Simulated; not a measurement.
# H_i (antibonding, by C) in C (Fd-3m), charge 0

How does the lattice of C (Fd-3m) respond to H_i (antibonding, by C) at charge 0, and which states lie at the filling edge? The model is a cell of 128 host atoms with 1 H put in.

Method: plane-wave PAW DFT, PBEsol; relaxation and single points of a defect supercell.

**1. Starting point**

The cell holds 129 atoms: 128 C and 1 H. Its edges and angles: a = 10.353 Å, b = 10.353 Å, c = 10.353 Å, α = 60.0°, β = 60.0°, γ = 60.0°. It derives from C (space group Fd-3m). Nearest the centre at fractional (0.634, 0.455, 0.455): H129 at 0.00 Å, C85 at 1.13 Å, C84 at 1.61 Å, C78 at 1.61 Å, C86 at 1.61 Å, C109 at 1.79 Å, C115 at 1.79 Å, C117 at 1.79 Å.

Known beforehand: the electronic dielectric constant, 5.87, and the static one, 5.87, from a response run on this crystal (DFPT, PBEsol) at that run's own cell.

The relaxed host is scaled by +3.0 % along all axes; the dielectric constants are those of the unstrained host.

The cell's shortest repeat is 10.4 Å.

The total moment is held at 1 μB.

**2. Relaxation, PBEsol**

Random displacements of about 0.05 Å break the site symmetry at the start, so that the relaxation can reach a distorted minimum if there is one. Forces are taken at one point at (¼, ¼, ¼). The electron count is odd, so at least one spin is unpaired; this run locks the moment at 1 μB.

Contents of q0_M1.relax/input.yaml:

```yaml
crystal:
  lattice:
    - [0.0, 7.32074943, 7.32074943]
    - [7.32074943, 0.0, 7.32074943]
    - [7.32074943, 7.32074943, 0.0]
  atoms:
    - { symbol: C, position: [0.0, 0.0, 0.0] }
    - { symbol: C, position: [0.0625, 0.0625, 0.0625] }
[... 8 atom lines left out ...]
    - { symbol: C, position: [0.0, 0.25, 0.25] }
    - { symbol: C, position: [0.0625, 0.3125, 0.3125] }
    - { symbol: C, position: [0.0, 0.25, 0.5] }
[... 5 atom lines left out ...]
    - { symbol: C, position: [0.0, 0.5, 0.25] }
[... 26 atom lines left out ...]
    - { symbol: C, position: [0.3125, 0.3125, 0.5625] }
[... 1 atom line left out ...]
    - { symbol: C, position: [0.3125, 0.3125, 0.8125] }
[... 3 atom lines left out ...]
    - { symbol: C, position: [0.3125, 0.5625, 0.3125] }
    - { symbol: C, position: [0.25, 0.5, 0.5] }
    - { symbol: C, position: [0.3125, 0.5625, 0.5625] }
    - { symbol: C, position: [0.25, 0.5, 0.75] }
    - { symbol: C, position: [0.3125, 0.5625, 0.8125] }
[... 3 atom lines left out ...]
    - { symbol: C, position: [0.3125, 0.8125, 0.3125] }
    - { symbol: C, position: [0.25, 0.75, 0.5] }
    - { symbol: C, position: [0.3125, 0.8125, 0.5625] }
[... 7 atom lines left out ...]
    - { symbol: C, position: [0.5625, 0.0625, 0.5625] }
[... 1 atom line left out ...]
    - { symbol: C, position: [0.5625, 0.0625, 0.8125] }
[... 3 atom lines left out ...]
    - { symbol: C, position: [0.5625, 0.3125, 0.3125] }
    - { symbol: C, position: [0.5, 0.25, 0.5] }
    - { symbol: C, position: [0.5625, 0.3125, 0.5625] }
    - { symbol: C, position: [0.5, 0.25, 0.75] }
    - { symbol: C, position: [0.5625, 0.3125, 0.8125] }
[... 1 atom line left out ...]
    - { symbol: C, position: [0.5625, 0.5625, 0.0625] }
    - { symbol: C, position: [0.5, 0.5, 0.25] }
    - { symbol: C, position: [0.5625, 0.5625, 0.3125] }
    - { symbol: C, position: [0.5, 0.5, 0.5] }
    - { symbol: C, position: [0.5625, 0.5625, 0.5625] }
    - { symbol: C, position: [0.5, 0.5, 0.75] }
    - { symbol: C, position: [0.5625, 0.5625, 0.8125] }
[... 1 atom line left out ...]
    - { symbol: C, position: [0.5625, 0.8125, 0.0625] }
    - { symbol: C, position: [0.5, 0.75, 0.25] }
    - { symbol: C, position: [0.5625, 0.8125, 0.3125] }
    - { symbol: C, position: [0.5, 0.75, 0.5] }
[... 8 atom lines left out ...]
    - { symbol: C, position: [0.8125, 0.0625, 0.5625] }
[... 4 atom lines left out ...]
    - { symbol: C, position: [0.75, 0.25, 0.25] }
    - { symbol: C, position: [0.8125, 0.3125, 0.3125] }
    - { symbol: C, position: [0.75, 0.25, 0.5] }
    - { symbol: C, position: [0.8125, 0.3125, 0.5625] }
    - { symbol: C, position: [0.75, 0.25, 0.75] }
[... 2 atom lines left out ...]
    - { symbol: C, position: [0.8125, 0.5625, 0.0625] }
    - { symbol: C, position: [0.75, 0.5, 0.25] }
    - { symbol: C, position: [0.8125, 0.5625, 0.3125] }
    - { symbol: C, position: [0.75, 0.5, 0.5] }
    - { symbol: C, position: [0.8125, 0.5625, 0.5625] }
[... 4 atom lines left out ...]
    - { symbol: C, position: [0.75, 0.75, 0.25] }
[... 5 atom lines left out ...]
    - { symbol: H, position: [0.633796, 0.455401, 0.455401] }
  host:
    repeats: [4, 4, 4]
    atoms:
      - { symbol: C, position: [0.0, 0.0, 0.0] }
      - { symbol: C, position: [0.25, 0.25, 0.25] }
basis:
  ecutwfc: 420
  xc_grid: 2
hamiltonian:
  xc: pbesol
  pseudopotentials: { kind: paw, paw: { folder: soft_1 }, xc_functional: pbe }
kpoints:
  mp_grid: { grid: [1, 1, 1], shift: [0.25, 0.25, 0.25] }
magnetization:
  spin_polarized: true
  initial_magnetization: 1
  spin_locking: { lock_magnetization: hard }
scf:
  occupations: { method: fixed }
  max_iter: 100
output:
  forces: true
  charged_corrections:
    epsilon: 5.87
    static_epsilon: 5.87
    defect_position: [0.633796, 0.455401, 0.455401]
relax:
  f_tol: 0.02
  max_steps: 80
  random_displacement: { amplitude: 0.05, seed: 976 }
checkpoint:
  write: "../q0_M1.relax.run"
  compress: false
  write_wavefunctions: true
  write_every: 100000
```

On the command line:

```console
$ dft run input.yaml --threads 4 --pin off --max-ram 7536MiB --backend cpu --events-out ev --progress --plain --runs-dir out
```

Numbers of over 12 decimals in the logs are rounded to 6 here.

The log of the run:

```text
[... repeated set-up lines and file paths are left out, and long positions are rounded to six places ...]
Engine: dft, aarch64-unknown-linux-gnu
Pseudopotentials: kind: paw
Pseudopotential: C, paw, valence charge 4, recommended cutoff 420 eV (normal), soft_1/C.paw
Pseudopotential: H, paw, valence charge 1, recommended cutoff 420 eV (normal), soft_1/H.paw
Functional definition: PBEsol
  exchange = pbesol_x
  correlation = pbesol_c
Crystal: 129 atoms, lattice volume = 784.687 Å³
Basis set: ecut = 420 eV, 15353 PW (Γ), exchange–correlation on 144×144×144 points (8 copies of the dense FFT grid, shifted against one another)
Bands: 386, of which v1, the nominal top of the filled ones, is band 257 counted from 1 (256 counted from 0)
Symmetry: 1 space group operations
k-points: 1
Non-local potential: C, projectors of the file, l = 0: 2, l = 1: 2, l = 2: 1
Non-local potential: H, projectors of the file, l = 0: 2, l = 1: 1
PAW form: soft (Blöchl's): semilocal exchange-correlation on the pseudo side does not see the compensation charge
PAW frozen core: C, regenerated for the run's functional, and the local potential with it (the file was generated under x = pbe(κ = 0.804, μ = 0.219515), c = pbe(β = 0.066725))
PAW one-centre angular grid: C, 110 points (default); XC on 64 Gauss nodes
PAW one-centre angular grid: H, 110 points (default); XC on 64 Gauss nodes
Initial density: superposition of atomic densities (chi_scale 0.1, normalization cell)
Starting moments: Σ|m| = 1 μB on 129 of 129 sites
Initial wavefunctions: pseudopotential atomic-orbital guess
Functional: x = pbesol(κ = 0.804, μ = 0.123457), c = pbesol(β = 0.046)
SCF iter   1: F=—  HF=-31594.896256 eV  |F-HF|=—  |Δ(HF+E_count)|=         —  Δρ=6.05e-2 (↑6.05e-2 ↓6.05e-2)  dr2=7.96e1  dr2_m=1.40e-1  M=1.000 μB ∫|m|=1.002 μB  β_m=0.30  ethr=3.10e-3  ⟨swp⟩=4.0  Hψ=2614  notcnv=0  defer=248
preconditioner: auto → Resta (q_TF=auto, 2.542 Å⁻¹)  ε∞=4.4  [insulator: Δε(μ)=1.391 eV  Ē_g=16.195 eV  n_scr=228 (ndim 8)  ℏωp=30.0 eV  f_vac=0.000  ε∞_Penn≈4.4]
spin=Collinear: Resta preconditioning applied to the charge; magnetization (m = ρ↑ − ρ↓) channel mixes plain (no charge-response kernel on spin).
SCF iter   2: F=—  HF=-31581.257816 eV  |F-HF|=—  |Δ(HF+E_count)|=    1.36e1  Δρ=4.41e-2 (↑4.41e-2 ↓4.41e-2)  dr2=4.29e1  dr2_m=7.75e-2  M=1.000 μB ∫|m|=1.014 μB  β_m=0.65  ethr=3.10e-3  ⟨swp⟩=3.0  Hψ=1276  notcnv=0  defer=249
SCF iter   3: F=—  HF=-31565.473672 eV  |F-HF|=—  |Δ(HF+E_count)|=    1.58e1  Δρ=3.37e-3 (↑3.32e-3 ↓3.37e-3)  dr2=1.51e-1  dr2_m=3.92e-4  M=1.000 μB ∫|m|=1.071 μB  β_m=0.81  ethr=3.10e-3  ⟨swp⟩=2.5  Hψ=1061  notcnv=0  defer=246
SCF iter   4: F=—  HF=-31565.611898 eV  |F-HF|=—  |Δ(HF+E_count)|=   1.38e-1  Δρ=9.74e-4 (↑9.74e-4 ↓9.52e-4)  dr2=1.76e-2  dr2_m=4.22e-5  M=1.000 μB ∫|m|=1.078 μB  β_m=0.88  ethr=2.94e-5  ⟨swp⟩=2.5  Hψ=1083  notcnv=0  defer=255
SCF iter   5: F=—  HF=-31565.623724 eV  |F-HF|=—  |Δ(HF+E_count)|=   1.18e-2  Δρ=2.36e-4 (↑2.35e-4 ↓2.36e-4)  dr2=1.55e-3  dr2_m=2.10e-6  M=1.000 μB ∫|m|=1.080 μB  β_m=0.80  ethr=3.43e-6  ⟨swp⟩=2.5  Hψ=1048  notcnv=0  defer=255
SCF iter   6: F=—  HF=-31565.622981 eV  |F-HF|=—  |Δ(HF+E_count)|=   7.43e-4  Δρ=5.29e-5 (↑5.29e-5 ↓5.03e-5)  dr2=3.25e-5  dr2_m=3.93e-7  M=1.000 μB ∫|m|=1.081 μB  β_m=0.90  ethr=3.02e-7  ⟨swp⟩=2.0  Hψ=1043  notcnv=0  defer=242
SCF iter   7: F=-31565.623015 eV  HF=-31565.623020 eV  |F-HF|=4.60e-6  |Δ(HF+E_count)|=   3.90e-5  Δρ=1.55e-5 (↑1.55e-5 ↓1.55e-5)  dr2=6.94e-6  dr2_m=2.32e-8  M=1.000 μB ∫|m|=1.081 μB  ethr=1.95e-9  ⟨swp⟩=3.5  Hψ=1807  notcnv=0
SCF 1 converged in 7 iterations: F = -31565.623015 eV  dr2 = 6.94e-6
  greatest PAW one-centre occupation: 0.657 electrons in one spin orbital (limit 2), on the C atom at site 53 (counted from 0), in its partial waves of l = 0
relax step   1: F+E_penalty+E_count = -31565.62301496 eV  Δ(F+E_penalty+E_count) = +0.000e0 eV  max|allowed force component| = 3.513e0 eV/Å  Δτ_max = 0.0000 Å  (7 SCF iters, dr2 threshold 1.00e-5 eV, accepted)
[... the SCF cycles and remarks between the steps are left out from here to the last step ...]
relax step   2: F+E_penalty+E_count = -31570.71598223 eV  Δ(F+E_penalty+E_count) = -5.093e0 eV  max|allowed force component| = 1.805e0 eV/Å  Δτ_max = 0.1079 Å  (5 SCF iters, dr2 threshold 1.00e-4 eV, accepted)
relax step   3: F+E_penalty+E_count = -31572.22907845 eV  Δ(F+E_penalty+E_count) = -1.513e0 eV  max|allowed force component| = 3.358e-1 eV/Å  Δτ_max = 0.2000 Å  (6 SCF iters, dr2 threshold 1.00e-4 eV, accepted)
relax step   4: F+E_penalty+E_count = -31572.34546822 eV  Δ(F+E_penalty+E_count) = -1.164e-1 eV  max|allowed force component| = 9.127e-2 eV/Å  Δτ_max = 0.1740 Å  (7 SCF iters, dr2 threshold 7.05e-6 eV, accepted)
relax step   5: F+E_penalty+E_count = -31572.34690472 eV  Δ(F+E_penalty+E_count) = -1.436e-3 eV  max|allowed force component| = 7.145e-2 eV/Å  Δτ_max = 0.0111 Å  (6 SCF iters, dr2 threshold 5.21e-7 eV, accepted)
relax step   6: F+E_penalty+E_count = -31572.34732868 eV  Δ(F+E_penalty+E_count) = -4.240e-4 eV  max|allowed force component| = 2.013e-2 eV/Å  Δτ_max = 0.0046 Å  (6 SCF iters, accepted)
SCF iter   1: F=—  HF=-31572.348348 eV  |F-HF|=—  |Δ(HF+E_count)|=         —  Δρ=5.27e-5 (↑5.27e-5 ↓4.43e-5)  dr2=3.04e-5  dr2_m=3.22e-6  M=1.000 μB ∫|m|=1.081 μB  β_m=0.30  ethr=1.04e-7  ⟨swp⟩=4.5  Hψ=1459  notcnv=0  defer=252
SCF iter   2: F=—  HF=-31572.347650 eV  |F-HF|=—  |Δ(HF+E_count)|=   6.98e-4  Δρ=3.80e-5 (↑3.80e-5 ↓3.16e-5)  dr2=1.51e-5  dr2_m=1.70e-6  M=1.000 μB ∫|m|=1.081 μB  β_m=0.65  ethr=5.93e-9  ⟨swp⟩=2.0  Hψ=792  notcnv=0  defer=244
iter 3 did not close the SCF: its close was put off for a magnetic moment that had not settled (scf_convergence_deferred on its scf_iter line)
SCF iter   3: F=-31572.347648 eV  HF=-31572.347648 eV  |F-HF|=3.80e-8  |Δ(HF+E_count)|=   2.01e-6  Δρ=2.59e-6 (↑2.59e-6 ↓2.07e-6)  dr2=9.51e-8  dr2_m=5.36e-9  M=1.000 μB ∫|m|=1.081 μB  β_m=0.63  ethr=1.95e-11  ⟨swp⟩=3.5  Hψ=2668  notcnv=0
SCF iter   4: F=-31572.347648 eV  HF=-31572.347648 eV  |F-HF|=2.22e-10  |Δ(HF+E_count)|=   8.74e-9  Δρ=8.57e-7 (↑8.57e-7 ↓6.99e-7)  dr2=9.06e-9  dr2_m=6.59e-10  M=1.000 μB ∫|m|=1.081 μB  ethr=1.85e-11  ⟨swp⟩=1.5  Hψ=1809  notcnv=0
SCF 7 converged in 4 iterations: F = -31572.347648 eV  dr2 = 9.06e-9
relax step   7: F+E_penalty+E_count = -31572.34764809 eV  Δ(F+E_penalty+E_count) = -3.194e-4 eV  max|allowed force component| = 3.432e-3 eV/Å  Δτ_max = 0.0016 Å  (4 SCF iters, accepted)
NSCF: frozen V_eff on 1 k-points
the band table was solved once a step of the walk had ended and its energy, with any forces and stress, was formed, with the checks that follow a solve (3694 applications of the Hamiltonian). They found nothing against the state; [...]
SCF converged after 4 iterations
Magnetization: 1.0000 μB (257.0000 up, 256.0000 down)
Absolute magnetization: 1.0831 μB (∫|ρ↑−ρ↓|, with the PAW one-centre terms)
Spin contamination: 0.0017 ħ² per cell (⟨S²⟩ above its minimum at these occupations)
Per-site moments (μB) at R_I (Å): [(7.354620355444113e-5, 0.653364), (1.7234845781739456e-5, 0.653347), (0.000238678, 0.653054), [... 126 left out ...]
Free energy (F): -31572.347648 eV
Harris-Foulkes:  -31572.347648 eV  (|F-HF|=2.22e-10)
Internal energy: -31572.347648 eV  (E = F + TS)
E sigma→0 (E₀):  -31572.347648 eV
Fermi energy:    13.782269 (↑ 13.782269, ↓ 11.803838) eV
--- Per-component energies (eV) ---
  E_band       = 1775.187319
  E_kinetic    = 11178.231163
  E_local      = -7399.964005  (includes V_loc(G=0)·N_el)
  E_nonlocal   = 2899.982477
  E_hartree    = 1737.157316
  E_xc         = -5988.721781
  E_vxc        = -7414.308293  (∫ρ·V_xc dr)
  E_paw        = -12266.754593  (= ΣΔE_a)
  E_vpaw       = -963.069935  (= ΣTr[D̂ρ^β])
  E_aug_tail   = 0.001256  (compensation charges beyond the density's cutoff)
  E_ewald      = -21734.980345
  E_core_change = 2.700862  (= ΣΔE_core)
  E_smearing   = -0.000000  (= −TS)
  E_closure    = -0.000000  (closes the sum)
  Σ components = -31572.347648   (vs F -31572.347648, Δ=0.00e0)
--- Forces (eV/Å), atoms counted from 1 ---
  atom   1  C     -0.00033580     0.00098649     0.00028773
  atom   2  C      0.00087076    -0.00046154    -0.00055583
  [... 75 atoms left out ...]
  atom  78  C     -0.00024151    -0.00065189    -0.00230213
  [... 5 atoms left out ...]
  atom  84  C     -0.00025394    -0.00088991     0.00017937
  atom  85  C      0.00083661    -0.00244958    -0.00098754
  atom  86  C      0.00248352    -0.00091567    -0.00066184
  [... 21 atoms left out ...]
  atom 108  C     -0.00068841    -0.00185474     0.00028577
  atom 109  C     -0.00242196     0.00059280    -0.00111200
  atom 110  C      0.00017604     0.00193927    -0.00064224
  [... 4 atoms left out ...]
  atom 115  C     -0.00109673     0.00022544    -0.00014916
  [... 1 atom left out ...]
  atom 117  C      0.00164053     0.00265705     0.00343189
  [... 11 atoms left out ...]
  atom 129  H     -0.00032553    -0.00023565     0.00034537
  max |Σ_I F_I| component: 2.64e-5 eV/Å
--- Band table (eV) ---
  k-point 0 ↑: bands = ["-8.4670", "-7.6540", "-7.1869", "-7.0747", [... 378 left out ...] "22.2850", "22.2974", "22.2976", "22.3236"]
  k-point 0 ↓: bands = ["-8.4456", "-7.6288", "-7.1294", "-7.0676", [... 378 left out ...] "22.2977", "22.3080", "22.3082", "22.3287"]
--- Relaxed structure (7 steps of the walk, 7 accepted, 0 SCFs on fresh bases) ---
  F+E_penalty+E_count = -31572.34764809 eV   max|allowed force component| = 3.432e-3 eV/Å
  atoms:
    - { symbol: C, position: [-0.001089, 0.000374, 0.000718] }
    - { symbol: C, position: [0.061472, 0.062908, 0.063255] }
    [... 75 atoms left out ...]
    - { symbol: C, position: [0.559518, 0.311042, 0.565284] }
    [... 5 atoms left out ...]
    - { symbol: C, position: [0.559514, 0.564937, 0.311389] }
    - { symbol: C, position: [0.498269, 0.500618, 0.500972] }
    - { symbol: C, position: [0.559450, 0.564899, 0.565247] }
    [... 21 atoms left out ...]
    - { symbol: C, position: [0.813412, 0.311039, 0.311393] }
    - { symbol: C, position: [0.749094, 0.249793, 0.500972] }
    - { symbol: C, position: [0.813374, 0.310974, 0.565246] }
    [... 4 atoms left out ...]
    - { symbol: C, position: [0.749096, 0.500626, 0.250134] }
    [... 1 atom left out ...]
    - { symbol: C, position: [0.749109, 0.500638, 0.500989] }
    [... 11 atoms left out ...]
    - { symbol: H, position: [0.686050, 0.437583, 0.437941] }
```

Elapsed: 3.9 min, on 4 threads of Arm Neoverse V1, shared host; peak memory 3.5 GiB; 15 min of CPU time.

Relaxation path:

```csv
step,energy less that of the first step (eV),largest force component (eV/Å)
1,0.0000,3.5126
2,-5.0930,1.8049
3,-6.6061,0.3358
4,-6.7225,0.0913
5,-6.7239,0.0714
6,-6.7243,0.0201
7,-6.7246,0.0034
```

The atoms that moved most (Å, from the sites as typed, ahead of the random displacement, the mean shift of all atoms taken out):

```csv
atom,dx,dy,dz,length
H129,-0.265,0.255,0.255,0.448
C86,0.031,-0.002,-0.002,0.031
C84,0.003,-0.030,-0.001,0.030
C78,0.003,-0.001,-0.029,0.030
C116,0.002,-0.002,0.027,0.027
C110,0.002,0.027,-0.002,0.027
C108,-0.025,-0.001,-0.001,0.025
C54,0.015,-0.012,-0.012,0.022
```

The largest force component ends at 0.0034 eV/Å, within the tolerance of 0.02 eV/Å. The energy fell by 6.72 eV, counted from the randomly displaced start.

Neighbours of H129 at the end:

```csv
atom,distance (Å)
C85,1.587
C109,1.587
C115,1.588
C117,1.599
C78,1.853
C84,1.853
C108,1.853
C86,1.864
C110,1.864
C116,1.864
```

(Continued in part 2 of 2.)

[Logs are printed without paths, hosts, clocks, repeated set-up lines and the standing remarks that a program may print on its own settings, such as how far it seeks lower states.]

[Hosts, paths, dates, database ids (printed as entryN), source tags and the programs' standing remarks are cut or masked in the printed files.]

[A defect's name tells the site on which it was built; relaxed atoms can leave that site.]

[For some hosts the program warned that the k-mesh of the response run may be too coarse for force constants and the static dielectric constant; such warnings are not shown here.]
